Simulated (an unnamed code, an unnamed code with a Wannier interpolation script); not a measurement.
An input for the unnamed code (CaTiO3 (I4/mcm)):

```yaml
crystal:
  lattice:
    - [-2.7492, 2.7492, 3.8914]
    - [2.7492, -2.7492, 3.8914]
    - [2.7492, 2.7492, -3.8914]
  atoms:
    - { symbol: Ca, position: [0.75, 0.25, 0.5] }
    - { symbol: Ca, position: [0.25, 0.75, 0.5] }
    - { symbol: Ti, position: [0.0, 0.0, 0.0] }
    - { symbol: Ti, position: [0.5, 0.5, 0.0] }
    - { symbol: O, position: [0.25, 0.25, 0.0] }
    - { symbol: O, position: [0.75, 0.75, 0.0] }
    - { symbol: O, position: [0.7284, 0.2284, 0.9568] }
    - { symbol: O, position: [0.2284, 0.2716, 0.5] }
    - { symbol: O, position: [0.2716, 0.7716, 0.0432] }
    - { symbol: O, position: [0.7716, 0.7284, 0.5] }
kpoints:
  mp_grid: { grid: [4, 4, 4] }
hamiltonian:
  xc: lda
scf:
  occupations: { method: fixed }
gw:
  n_empty_bands: 490
  ecut_chi: 150.0
  qp_bands: [v18, c9]
  screening: { model: contour_deformation }
```

```sh
dft run input.yaml --threads 3 --pin off --max-ram 92160MiB --backend cuda --events-out ev --progress --plain --runs-dir out --devices 1 --max-vram 13GiB
```

Q: Estimate wall time and host memory on 1 × NVIDIA H100 80GB HBM3 (shared by 6 runs) with 3 threads of AMD EPYC 7R13 (Zen 3), shared host.

It took 38 s; on shared hardware allow 19 s to 75 s. Peak host memory was 1.7 GiB. The sizes that set the cost: 2277 plane waves a state, 13 irreducible k points, 530 bands summed, 531 plane waves in the screening and 8 SCF cycles.

The screening grows as filled bands × empty bands × pairs of k points, times the square of the screening basis for the matrix.

[Paths, hosts, dates, memory and timing lines, banners, echoed tables and standing remarks are left out of the program output.]

[Logs are printed without paths, hosts, clocks, repeated set-up lines and the standing remarks that a program may print on its own settings, such as how far it seeks lower states.]

[Runs of the session that timed out or met a known fault of the program may be left out.]

[Hosts, paths, dates, database ids (printed as entryN), source tags and the programs' standing remarks are cut or masked in the printed files.]
